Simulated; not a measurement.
# Charge state −1 of Au_C in C (Fd-3m), part 2 of 2

Aim: the structure, spin and electronic states of Au_C in C (Fd-3m) with charge −1. The model is a cell of 128 host atoms with 1 C taken out and 1 Au put in.

Plane-wave PAW DFT, PBEsol; relaxation and single points of a defect supercell at fixed charge in a uniform background.

So far: Starting point; Relaxing the atoms, PBEsol.

## 3. Levels and charges at this geometry

Level of this step: plane-wave PAW DFT, PBEsol; single point of a charged defect supercell on the structure relaxed with PBEsol; PAW set soft_1.

The relaxed structure is kept and the sampling changed to a 2×2×2 shifted mesh. This run also reports how far each state near the gap is spread.

The sampling is now a 2×2×2 shifted mesh.

qm1.point/input.yaml

```yaml
crystal:
  checkpoint: "../qm1.relax.run"
  host: checkpoint
total_charge: -1
basis:
  ecutwfc: 420
  xc_grid: 2
hamiltonian:
  xc: pbesol
  pseudopotentials: { kind: paw, paw: { folder: soft_1 }, xc_functional: pbe }
kpoints:
  mp_grid: { grid: [2, 2, 2], shift: [0.5, 0.5, 0.5] }
scf:
  occupations: { method: fermi_dirac, width: 0.01 }
  max_iter: 80
output:
  forces: true
  eigenvalues: true
  charged_corrections:
    epsilon: 5.87
    static_epsilon: 5.87
    defect_position: [0.5, 0.5, 0.5]
  eigenstates: { localisation: true }
  populations: true
  band_densities: [{ bands: [v1, v1] }, { bands: [c1, c1] }]
  write_density: true
  write_potential: true
  volumetric_format: npy
checkpoint:
  read: "../qm1.relax.run"
  write: "../qm1.point.run"
  compress: false
  write_wavefunctions: false
  write_every: 100000
```

On the command line:

```bash
$ dft run input.yaml --threads 4 --pin off --max-ram 7536MiB --backend cpu --events-out ev --progress --plain --runs-dir out
```

Numbers of over 12 decimals in the logs are rounded to 6 here.

What it wrote:

```text
[...]
crystal.checkpoint: the structure is that of <dir>, a `relax` run, at its step 11: its result, under pbesol at a charge of -1 e; 128 atoms read, 0 with a starting moment; crystal.structure_sha256 for this input is
[...]
Crystal: 128 atoms, lattice volume = 718.100 Å³
Basis set: ecut = 420 eV, 14163 PW (Γ), exchange–correlation on 144×144×144 points (8 copies of the dense FFT grid, shifted against one another)
Bands: 392, of which v1, the nominal top of the filled ones, is band 264 counted from 1 (263 counted from 0)
Symmetry: 1 space group operations
[...]
k-points: 4 of 8 (time reversal used)
[...]
iter 1 solved again at ethr=4.86e-5 eV; its pass at ethr=3.10e-3 eV (dr2=2.56e-1 eV) is discarded
[...]
SCF iter   7: F=-44303.999381 eV  HF=-44303.999381 eV  |F-HF|=2.86e-8  |Δ(HF+E_count)|=   9.26e-8  Δρ=1.99e-6  dr2=3.95e-8  ethr=1.89e-11  ⟨swp⟩=14.8  Hψ=11133  notcnv=0
SCF 1 converged in 7 iterations: F = -44303.999381 eV  dr2 = 3.95e-8
[...]
SCF converged after 7 iterations
Free energy (F): -44303.999381 eV
[...]
Internal energy: -44303.994864 eV  (E = F + TS)
E sigma→0 (E₀):  -44303.997123 eV
Entropy (-TS):   -0.004517 eV (-0.035 meV/atom)
Fermi energy:    16.639080 eV
[...]
--- Forces (eV/Å), atoms counted from 1 ---
  atom   1  C      0.03612010     0.03305274     0.03570065
  atom   2  C     -0.04968283    -0.01088026    -0.04943187
  [... 50 atoms left out ...]
  atom  53  C     -0.02497842     0.02408976    -0.00940288
  atom  54  C      0.10036446     0.00391601     0.31169786
  [... 6 atoms left out ...]
  atom  61  C      0.02053781     0.01189902    -0.11546550
  [... 16 atoms left out ...]
  atom  78  C      0.09850109     0.40093896     0.10393204
  atom  79  C     -0.14917180     0.06124202     0.04925695
  [... 4 atoms left out ...]
  atom  84  C      0.31064803     0.00837597     0.09759668
  atom  85  Au    -0.13890200    -0.13346446    -0.14424398
  atom  86  C     -0.10006446    -0.13330591    -0.10182894
  [... 4 atoms left out ...]
  atom  91  C     -0.11225874     0.01134090     0.02039519
  [... 17 atoms left out ...]
  atom 109  C      0.04948792     0.06090355    -0.15237313
  [... 19 atoms left out ...]
  max |Σ_I F_I| component: 2.31e-5 eV/Å
--- Charged-cell corrections in eV (Makov–Payne, q = -1.000 e, ε = 5.870) ---
[...]
E_corr1          = +0.395605  (monopole, q²α_M/2εL)
[...]
--- Band table (eV) ---
[...]
[... further k-points left out ...]
--- Löwdin populations: 128 sites ---
  site symbol       q [e]
     0      C      3.9924
     1      C      3.9928
  [... 50 atoms left out ...]
    52      C      4.0000
    53      C      4.2693
  [... 6 atoms left out ...]
    60      C      4.0051
  [... 16 atoms left out ...]
    77      C      4.2518
    78      C      4.0062
  [... 4 atoms left out ...]
    83      C      4.2697
    84     Au     17.8079
    85      C      4.2969
  [... 4 atoms left out ...]
    90      C      4.0051
  [... 17 atoms left out ...]
   108      C      4.0063
  [... 19 atoms left out ...]
  spilling = 0.003688 (of n_electrons = 528.000000)
--- Band densities, each state counted as filled ---
  window                                       electrons  max residual (eV)  cut levels
  bands: [v1, v1]                               2.000000             1.6e-9           0
  bands: [c1, c1]                               2.000000             4.9e-4           0
```

Elapsed: 58 s, on 4 threads of Intel Xeon Platinum 8488C (Sapphire Rapids), shared host; peak memory 5 GiB.

The column dr2 measures how far the density is from self-consistency, as an energy; F and HF (Harris–Foulkes) agree once it is small.

Under PBEsol at a 2×2×2 shifted mesh the largest force component on this structure is 0.40 eV/Å, so it isn't at rest in these settings.

From eigenstates.tsv, first k-point; energies on the run's zero. The participation number counts the atoms that a state is spread over, of 128; bands count from 0.

| spin | band | energy (eV) | occupation | participation | largest share on | share |
| --- | --- | --- | --- | --- | --- | --- |
| both | 258 | 12.680 | 2.00 | 108.9 | Au85 | 0.02 |
| both | 259 | 13.079 | 2.00 | 124.0 | Au85 | 0.01 |
| both | 260 | 13.537 | 2.00 | 121.7 | C52 | 0.01 |
| both | 261 | 13.556 | 2.00 | 121.1 | C62 | 0.01 |
| both | 262 | 16.357 | 2.00 | 8.7 | C86 | 0.23 |
| both | 263 | 16.623 | 1.67 | 9.0 | Au85 | 0.21 |
| both | 264 | 16.940 | 0.00 | 11.6 | Au85 | 0.20 |
| both | 265 | 18.383 | 0.00 | 116.9 | C77 | 0.01 |
| both | 266 | 18.443 | 0.00 | 113.9 | C52 | 0.01 |
| both | 267 | 18.470 | 0.00 | 115.4 | C43 | 0.02 |
| both | 268 | 18.523 | 0.00 | 111.1 | C95 | 0.02 |

Löwdin populations of the atoms near the centre, and their excess over far atoms of the same element, which can also hold differences between inequivalent host sites (the log counts sites from 0):

| atom | distance from the centre (Å) | electrons | excess |
| --- | --- | --- | --- |
| Au85 | 0.03 | 17.808 | - |
| C78 | 1.88 | 4.252 | 0.259 |
| C54 | 1.88 | 4.269 | 0.276 |
| C84 | 1.89 | 4.270 | 0.277 |
| C86 | 1.92 | 4.297 | 0.304 |
| C61 | 2.54 | 4.005 | 0.012 |
| C91 | 2.54 | 4.005 | 0.012 |
| C79 | 2.55 | 4.006 | 0.013 |

Electrostatic potential energy in the ac plane at fractional y = 0.500, through the centre, with atoms of C and Au within 0.45 Å of it. With pseudopotentials it is smooth inside the atoms' cores, unlike the true potential.

Ten even steps from '_' (-45 eV) to '@' (14 eV), each cell a mean:
```
__::##@@@@%%==..::##@@@@%%==..::##@@@@%%==__::##@@@@%%==
****%%@@@@@@@@##**%%@@@@@@%%##**%%@@@@@@%%****%%@@@@@@@@
%%**##@@@@@@@@%%####@@@@@@@@%%####@@@@@@@@%%####@@@@@@@@
%%++==**%%%%%%%%**==**@@%%%%%%**==**%%%%%%%%**==**%%%%%%
++##****##==::==##****%%++--==******%%++--==##++**##++--
__==%%%%%%==____++%%%%@@**____--%%%%%%++____==%%%%%%++__
__::##@@@@%%==..==%%@@@@%%==..::##@@@@%%==__::##@@@@%%==
****%%@@@@@@%%####@@@@@@@@@@##**%%@@@@@@@@##**%%@@@@@@@@
%%####@@@@@@@@####%%@@@@@@@@@@%%%%%%@@@@@@@@####@@@@@@@@
%%++==**%%%%%%##**##%%##++++##%%%%##%%%%%%%%**==**%%%%%%
++**++**##==::++##%%%%**::..::++%%%%%%**--==##****##++--
__==##%%%%==____==%%@@##--....::++%%@@**..__--##%%%%++__
__::##@@@@%%--..--%%@@@@++::....--%%@@%%++..::##@@@@%%==
****%%@@@@@@%%####%%@@@@@@**==--==##@@@@@@##**%%@@@@@@%%
%%####@@@@@@@@%%####@@@@@@@@%%####@@@@@@@@@@####@@@@@@@@
%%**==**%%%%%%%%**==**@@@@@@@@%%%%%%@@@@@@@@**==**%%@@%%
++##++**##++--==##**++%%**==++##****%%##++**##****##++--
__--%%%%%%++____--%%%%%%++____==##**##**..__--%%%%%%++__
__::##@@@@%%==..::##@@@@%%--__..##@@@@%%==__..**@@@@%%==
****%%@@@@@@%%****%%@@@@@@%%**++##@@@@@@%%**==##@@@@@@@@
%%####@@@@@@@@%%####@@@@@@@@%%####@@@@@@@@@@####@@@@@@@@
%%**==**%%%%%%%%**==**%%%%%%%%**==**@@@@%%%%**==**%%%%%%
++##++**##++--++##**++%%++--++**++++##**--++##++++##++--
__==%%%%%%++____--%%%%%%++____--%%%%%%++____==%%%%%%++__
```
Columns run along a (10.1 Å; values clipped at the 3rd and 97th percentile), rows up along c (10.1 Å). Atoms in or near the plane, at fractional coordinates: C at (0.00, 0.00), C at (0.00, 0.25), C at (0.00, 0.50), C at (0.00, 0.75), C at (0.25, 0.00), C at (0.25, 0.25), C at (0.24, 0.50), C at (0.24, 0.76), C at (0.50, 0.00), C at (0.50, 0.24), Au at (0.50, 0.50), C at (0.50, 0.75), C at (0.75, 0.00), C at (0.76, 0.24) and more.

Valence density in the ac plane at fractional y = 0.500, through the centre, with atoms of C and Au within 0.45 Å of it. It is the smooth field of the valence electrons, not physical close to the nuclei.

Ten steps, logarithmic in the rise over the least value, from '_' (0 e/Å³) to '@' (13 e/Å³), each cell a mean:
```
++++==::..--==++++--::..--==++++==::..--==++++==::::--==
==++==::____::==++==..____--==++==..____--==++==::____--
--====--....::--====--..__::--====--..__..--====--..__::
==========------======------========--------======------
++======++++++++==========++++++========++++========++++
++++==--==++++++++------==++++++==----==++++++==--==++++
++++--::..--++++==--....::==++++==::..--==++++--::..--==
==++--..__..--====--..__..::======::____::==++--..____--
--====--....--====--::::::::::--==--::....--====--..__..
========----========--==++**++--------------======------
++++======++++++====--++##%%%%**==--====++++++======++++
++++==--==++++++++--::==%%@@@@%%**----==++++++==--==++++
++++--::::--==++++--..::**%%@@@@##--::::==++++==::..--==
==++==..____--====--..__::++####**--....::======::____::
--====--..__..--====--..__::--====--..__..--====--..__..
--======--------======--::::----==----::::--======------
++========++++++====================================++++
++++==----==++++++==----==++++++======++++++++==----++++
++++==::..--==++++==::..--==++++==------++++++==::..--==
==++==::____::==++==::____--==++==::....--==++==::____::
--====--..__..--====--..__::--====--..__..--====--..__..
--======--------======--------======--------======------
++========++++++==========++++++========++++========++++
++++==----++++++++==----++++++++==--==++++++++==--==++++
```
Columns run along a (10.1 Å), rows up along c (10.1 Å). Atoms in or near the plane, at fractional coordinates: C at (0.00, 0.00), C at (0.00, 0.25), C at (0.00, 0.50), C at (0.00, 0.75), C at (0.25, 0.00), C at (0.25, 0.25), C at (0.24, 0.50), C at (0.24, 0.76), C at (0.50, 0.00), C at (0.50, 0.24), Au at (0.50, 0.50), C at (0.50, 0.75), C at (0.75, 0.00), C at (0.76, 0.24) and more.

From the caveats of place-levels on the PBEsol run of this state at a 2×2×2 shifted mesh, each cut to its opening words:

- charge −1: its alignment with the host at atomic sites is doubtful: the mean over the far sites moves by +0.0675 eV from their farther parts to their nearer, more than [...]

## 4. Summary of results

```json
{"charge": "−1", "total moment": "none, the run has no spin polarisation", "energy gained in the first finished relaxation of this state as set up": "31.56 eV, from the randomly displaced start", "largest displacement from the ideal sites": "0.38 Å", "neighbours of Au85": "C 1.89, C 1.89, C 1.90, C 1.90, C 2.54, C 2.54, C 2.55, C 2.55, C 2.55, C 2.55, C 2.58, C 2.58, C 2.59 Å", "correction by place-levels, image charge and alignment (PBEsol)": "-0.08 eV", "move of Au85 off its site": "0.03 Å", "states at the filling edge": "filled in part"}
```

At charge −1 the cell relaxes by 31.56 eV from its start (a figure that depends in part on that start) in its first finished relaxation; after the last one (PBEsol) atoms stand up to 0.38 Å from the ideal sites. place-levels (PBEsol) holds charge −1 at 0 μB (lowest) and 2 μB (0.02 eV over the lowest), and puts (0/−1) at 2.71 eV above the valence top, with a gap of 4.02 eV. The energy fell by 31.562 eV from the randomly displaced start; against the sites as typed, C86 ends farthest off, by 0.38 Å, once the mean shift is taken out. Against a neutral run at the same places, place-levels reads the difference in charge as narrow (1.25 Å where it is widest against the cell, wide from 1.42 Å); the carrier so read can be that of either run. Under PBEsol at a 2×2×2 shifted mesh, some levels at the filling edge are filled in part, under a smearing of 0.01 eV. Keep in mind: PBEsol makes the gap too small and tends to spread out bound carriers; spin–orbit coupling, which can matter with heavy atoms, is left out; force components of up to 0.40 eV/Å remain in a run at the final settings.

[Logs are printed without paths, hosts, clocks, repeated set-up lines and the standing remarks that a program may print on its own settings, such as how far it seeks lower states.]

[Hosts, paths, dates, database ids (printed as entryN), source tags and the programs' standing remarks are cut or masked in the printed files.]

[A defect's name tells the site on which it was built; relaxed atoms can leave that site.]

[For some hosts the program warned that the k-mesh of the response run may be too coarse for force constants and the static dielectric constant; such warnings are not shown here.]
